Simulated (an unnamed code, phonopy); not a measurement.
# Eu (Im-3m): thermal expansion from first principles, part 3 of 3

Aim: the lattice, expansion, heat capacity and bulk modulus of Eu as it warms.

unnamed code; DFT PBE, scalar-relativistic, plane waves, PAW.

So far. Step 2 (Probe on a coarse mesh): The start is under -1.6 GPa at this level and looks like a metal on this mesh. Step 5 (Relaxing to small residual forces and stress): The residual pressure is 0.0081 GPa, small enough for phonons. The relaxed cell has a = 4.385 Å (conventional setting).

The database entry behind the starting cell differs from later determinations by our own check (about 0.5 % long), so it need not match the best structure at ambient conditions.

## Step 7: Phonons on strained cells (continued)

Table of expansion coefficient by temperature; values in 1e-6/K:

```
temperature (K)  volume  principal 1
              0       0            0
             50    53.8         17.9
            100    66.8         22.3
            150    72.9         24.3
            200    77.8         25.9
            250    82.1         27.4
            298    85.8         28.6
            300    86.0         28.6
            350    89.4         29.8
            400    92.5         30.8
            450    95.3         31.8
            500    97.8         32.6
            550   100.0         33.3
            600     102         34.0
            650     103         34.5
            700     105         34.9
            750     106         35.3
            800     107         35.6
            850     107         35.8
            900     108         35.9
            950     108         36.0
           1000     108         35.9
           1050     107         35.8
           1100     106         35.5
           1150     105         35.0
           1200     103         34.5
```

At 298 K the volume expansion is 85.8 × 10⁻⁶/K and B_T is 11.9 GPa. The q-mesh is coarse, so this is a first estimate. The program raised the cutoff to 487.2 eV by itself: with no cutoff typed, the study takes about 1.16 times the default for its relaxations and scales it with the volume for the phonons.

## Step 8: Quasi-harmonic fit by phonopy

This step: DFT PBE, scalar-relativistic, plane waves, PAW (phonopy 4.10.0).

Numbers from this step:

```yaml
volume_expansion_coefficient_at_300_k: 84.88 1e-6/K
isothermal_bulk_modulus_at_300_k: 12.04 GPa
c_p_at_300_k: 26.62 J/mol-atom/K
grueneisen_parameter_at_300_k: 1.068
```

Table of energy (each curve on its own zero) by volume; values in meV/atom:

```
volume (Å³/atom)  static  F at 0 K  F at 300 K  F at 1200 K
           42.23       0     -0.13        4.08         18.6
           42.86    0.41       0.3        3.51         14.5
           43.30    1.13      1.04        3.55         12.0
           44.40    4.44      4.42        5.07         7.01
           45.53    9.85      9.92        8.55         3.63
           46.69    17.3      17.4        13.9         1.95
           47.88    26.7      26.9        21.2         2.12
```

Phonopy-qha, vinet fit of F(V) at each temperature. Qha vinet, by row:

```
T (K)  fitted volume (Å³/atom)  alpha_V (1e-6/K)  B_T (GPa)  C_P (J/mol-atom/K)  Grueneisen
  100                    42.39             62.87      13.42               24.68       0.916
  150                    42.53             69.36      13.07                25.4      0.9556
  200                    42.69             74.95      12.71               25.84      0.9961
  250                    42.85             80.19      12.36               26.23       1.035
  300                    43.03             84.88      12.04               26.62       1.068
  350                    43.22             89.01      11.74                  27       1.095
  400                    43.41             92.59      11.46                27.4       1.117
  450                    43.62             95.68      11.22               27.82       1.133
  500                    43.83             98.28      10.99                28.3       1.146
  550                    44.05             100.4      10.79               28.85       1.154
  600                    44.27             102.1      10.61               29.49        1.16
  650                     44.5             103.4      10.45               30.25       1.163
  700                    44.73             104.4      10.31               31.12       1.164
  750                    44.97             105.2      10.19                32.1       1.165
  800                    45.21             105.8      10.09               33.17       1.166
  850                    45.45             106.3         10               34.28       1.167
  900                    45.69             106.5       9.93               35.41       1.168
  950                    45.93             107.2       9.87               36.76       1.174
 1000                    46.18             107.6       9.85               37.72       1.183
 1050                    46.43             107.6       9.84               38.94       1.187
 1100                    46.68             107.5       9.84               40.03       1.193
 1150                    46.93             107.3       9.86               41.07         1.2
```

Table of volume expansion coefficient by temperature; values in 1e-6/K:

```
temperature (K)  phonopy-qha, Vinet  unnamed's own study
            100                62.9                66.8
            150                69.4                72.9
            200                75.0                77.8
            250                80.2                82.1
            300                84.9                86.0
            350                89.0                89.4
            400                92.6                92.5
            450                95.7                95.3
            500                98.3                97.8
            550                 100               100.0
            600                 102                 102
            650                 103                 103
            700                 104                 105
            750                 105                 106
            800                 106                 107
            850                 106                 107
            900                 107                 108
            950                 107                 108
           1000                 108                 108
           1050                 108                 107
           1100                 108                 106
           1150                 107                 105
```

The fit gives a volume expansion of 84.9 × 10⁻⁶/K at 300 K, against 85.8 at 298 K from the study itself, whose static fit uses more cells.

## Step 9: Phonons on strained cells, q-mesh 4×4×4

Thermal expansion follows from how the free energy of the vibrations (and of the electrons in a metal) changes with strain, so the program makes strained cells, their phonons and a fit in one run.

This step: DFT PBE, scalar-relativistic, plane waves, PAW (unnamed code).

File input.yaml:

```yaml
crystal:
  lattice:
    - [-2.1926287588, 2.1926287588, 2.1926287588]
    - [2.1926287588, -2.1926287588, 2.1926287588]
    - [2.1926287588, 2.1926287588, -2.1926287588]
  atoms:
    - { symbol: Eu, position: [0.0, 0.0, 0.0], spin: 7.72 }
kpoints:
  mp_grid: { grid: [16, 16, 16] }
hamiltonian:
  xc: pbe
scf:
  occupations: { method: gaussian, width: 0.15 }
output:
  eigenvalues: true
  populations: true
magnetization:
  spin_polarized: true
phonons:
  method: dfpt
  qmesh: [4, 4, 4]
  temperatures: { t_max: 1200.0, t_step: 50 }
  thermal_expansion: {}
```

Launch:

```bash
$ dft run input.yaml --threads 4 --pin off --max-ram 8192MiB --backend cpu --events-out ev --progress --plain --runs-dir out
```

Numbers of over 12 decimals in the logs are rounded to 6 here.

Output:

```text
Warning: where an SCF of this run starts from atoms to list the orders of its open shells, Eu (site 0, from 0) starts with 6.32 μB on its 4f shell and 0.68 μB on its 5d shell, in the place of the 7.72 μB that the deck gives it: its open shells can hold no more by Hund's first rule. To start from spheres of the given moment, type scf.initial_density.shell_occupations: []
The last accepted step is kept in <dir> (removed where the run ends without a failure and the disk answers)
Eu: projections on atomic orbitals take those of the free atom [Kr 4d10] 4f7 5s2 5p6 5d0 6s2, of charge +0.00 (hamiltonian.pseudopotentials.projection_atoms); the dataset's partial waves leave at most 1.0e-3 of an orbital's norm unspanned inside its sphere
Engine: dft, aarch64-unknown-linux-gnu
Pseudopotentials: kind: paw
Pseudopotential: Eu, paw, valence charge 17, recommended cutoff 420 eV (normal), Eu.paw
Functional definition: PBE
  parameter kappa = 0.804
  parameter beta = 0.066725
  exchange = pbe_x(kappa = kappa, mu = beta*pi^2/3)
  correlation = pbe_c(beta = beta)
Crystal: 1 atoms, lattice volume = 42.165 Å³
Basis set: ecut = 487.2 eV, 1055 PW (Γ), exchange–correlation on 60×60×60 points (8 copies of the dense FFT grid, shifted against one another)
Bands: 17, of which v1, the nominal top of the filled ones, is band 9 counted from 1 (8 counted from 0)
Symmetry: 48 space group operations
Space group: Im-3m (ITA 229), of the structure as read, at distance tolerance 3.5e-5 Å
Magnetic group: BNS 229.140 (UNI 1642), of the structure as read, at distance tolerance 3.5e-5 Å
k-points: 145 of 4096
Non-local potential: Eu, projectors of the file, l = 0: 3, l = 1: 2, l = 2: 2, l = 3: 3
PAW form: soft (Blöchl's): semilocal exchange-correlation on the pseudo side does not see the compensation charge
PAW one-centre angular grid: Eu, 590 points (default); XC on 64 Gauss nodes
Initial density: superposition of atomic densities (chi_scale 0.1, normalization cell)
Starting moments: Σ|m| = 7.72 μB on 1 of 1 site
Initial wavefunctions: pseudopotential atomic-orbital guess
Functional: x = pbe(κ = 0.804, μ = 0.219515), c = pbe(β = 0.066725)
iter 1 solved again at ethr=1.49e-3 eV; its pass at ethr=3.10e-3 eV (dr2=2.54e-1 eV) is discarded
SCF iter   1: F=—  HF=-8765.582741 eV  |F-HF|=—  |Δ(HF+E_count)|=         —  Δρ=4.41e-2 (↑4.41e-2 ↓1.91e-2)  dr2=2.54e-1  dr2_m=3.67e-1  M=7.133 μB ∫|m|=7.133 μB  β_m=0.30  ethr=1.49e-3  ⟨swp⟩=1.0  Hψ=28783  notcnv=0
Mixer restart at iter 1: flushing history
preconditioner: auto → Kerker (q_TF=auto, 2.345 Å⁻¹)  [metal: Δε(μ)=0.002 eV  Ē_g=11.946 eV  σ=0.150 eV  W_gap=0.01  n_scr=12 (ndim 8)  ℏωp=22.1 eV  f_vac=0.000  D(μ)=4.80/eV (n_scr^D=78)]
[...]
E_closure    = 0.000000  (closes the sum)
  Σ components = -8766.480945   (vs F -8766.480945, Δ=0.00e0)
--- Forces (eV/Å), atoms counted from 1 ---
  atom   1  Eu     0.00000000     0.00000000     0.00000000
  max |Σ_I F_I| component: 4.72e-32 eV/Å
--- Stress (GPa, compression-positive) ---
        0.017201      -0.000000       0.000000
       -0.000000       0.017201      -0.000000
        0.000000      -0.000000       0.017201
  P = ⅓ Tr σ = 0.0172 GPa (0.172 kbar)
--- Band table (eV; the first three rows and the last of 290) ---
  k-point 0 ↑: bands = [... 5 lower, 8.5626, 8.5626, 8.5626, 8.7207, 8.7207, 8.7207, 8.7614, 10.9546, ... 4 higher]
  k-point 1 ↑: bands = [... 5 lower, 8.5618, 8.5641, 8.5656, 8.7157, 8.7182, 8.7184, 8.7531, 10.8887, ... 4 higher]
  k-point 2 ↑: bands = [... 5 lower, 8.5597, 8.5676, 8.5746, 8.7020, 8.7047, 8.7126, 8.7399, 10.7105, ... 4 higher]
  k-point 144 ↓: bands = [... 5 lower, 8.7941, 12.9728, 12.9728, 12.9728, 13.1391, 13.5046, 13.5046, 13.5046, ... 4 higher]
── thermal expansion: 3 new cells, 3 in all ──
thermal expansion: relaxation of cell 2
thermal expansion: relaxation of cell 3
── thermal expansion: 2 new cells, 5 in all ──
thermal expansion: relaxation of cell 4
thermal expansion: lower-state search of cell 4
thermal expansion: electrons of cell 4
thermal expansion: phonons of cell 4
thermal expansion, phonons of cell 4: phonons.qmesh, q = [0.0000, 0.0000, 0.2500]: its response loops start from zero, take more passes and end by a threshold: the memory limit or budget leaves too little room for the subspace of the ground state's own states beside the solves, or none could be made (phonons.method)
this run last wrote the structure of step 1 to <dir>
--- Relaxed structure (1 steps of the walk, 1 accepted, 0 SCFs on fresh bases) ---
  F+E_penalty+E_count = -8766.48094543 eV   max|allowed force component| = 0.000e0 eV/Å
  atoms:
    - { symbol: Eu, position: [0.0, 0.0, 0.0] }
--- Thermal expansion: 5 cells in 2 rounds, 0 GPa ---
  no lower state was reached at cell 4
  not told: phonons.thermal_expansion: the phonons of cell 4: memory limit exceeded: the `dfpt response` phase needs 8.06 GiB against the run's memory maximum of 8.00 GiB (under checkpoint.write the finished calculations of the cells are kept, for this input alone)
--- Löwdin populations: 1 site ---
  site symbol       q [e]    m [muB]
     0     Eu     16.9766     7.2661
  spilling = 0.001375 (of n_electrons = 17.000000)
Error: phonons.thermal_expansion: the phonons of cell 4: memory limit exceeded: the `dfpt response` phase needs 8.06 GiB against the run's memory maximum of 8.00 GiB; largest carriers: scf state 4.29 GiB, retained responses 1.19 GiB, fixed right-hand sides 1.17 GiB, plane-wave basis 0.54 GiB, unmodelled-tail allowance 0.36 GiB; this run sums exchange and correlation at basis.xc_grid: 2, the cube of that many points f [...]
with nothing else changed it takes a maximum of at least 8.06 GiB, with nothing to spare, and 8.87 GiB leaves up to a tenth: --max-ram 8.87GiB where that set the maximum, else more of the term that did, and with no share typed, where 8.87 GiB is over 0.88 of the host's memory or its container's limit, a share of 0.88 or more that holds the maximum too (--max-ram-frac F), where one does; The budget is ten elevenths of [...]
[key lines of the parts left out:]
SCF converged after 14 iterations
Magnetization: 7.2756 μB (12.1378 up, 4.8622 down)
Free energy (F): -8766.480945 eV
Fermi energy:    9.120499 eV
```

Elapsed: 13 min, on 4 threads of Arm Neoverse V2, shared host; peak memory 6.4 GiB.

The run ended with an error.

The program's message: “phonons.thermal_expansion: the phonons of cell 4: memory limit exceeded: the `dfpt response` phase needs 8.06 GiB against the run's memory maximum of 8.00 GiB; largest carriers: scf state 4.29 GiB, re …”

## Step 10: Outcome

```json
{
  "settings of these figures": "PBE, 487.2 eV, k 16×16×16, q 2×2×2",
  "volume expansion coefficient at 298 K": "85.81 1e-6/K",
  "C_P at 298 K": "26.50 J/mol-atom/K",
  "entropy at 298 K": "60.93 J/mol-atom/K",
  "isothermal bulk modulus at 298 K": "11.93 GPa",
  "Grüneisen parameter at 298 K": "1.027",
  "volume at 298 K": "43.03 Å³/atom",
  "principal linear expansion coefficients at 298 K": "28.6, 28.6, 28.6 1e-6/K"
}
```

What this shows: Near room temperature Eu expands by 85.8 × 10⁻⁶/K in volume by PBE, with C_P = 26.5 J/(mol K) per mole of atoms and B_T = 11.9 GPa. The q-mesh is coarse, and the expansion can converge slowly with it. C_P at room temperature is 106 % of the classical 3R an atom; C_V is 104 %, and the rest is expansion work. In this metal the study includes the electrons' free energy, which adds a term that grows with temperature, so the heat capacities need not level off at 3R. The cell of these runs is 14 % smaller in volume than the database cell; frequencies and all that rests on them shift with it.

[Logs are printed without paths, hosts, clocks, repeated set-up lines and the standing remarks that a program may print on its own settings, such as how far it seeks lower states.]

[Hosts, paths, dates, database ids (printed as entryN), source tags and the programs' standing remarks are cut or masked in the printed files.]

[A step with changed settings may run another functional than the one named; its input shows which.]

[Pressures of single members of a volume series are the stress at the run's cutoff; with an incomplete basis they can lie off −dE/dV of the same runs, and they are not shown converged.]
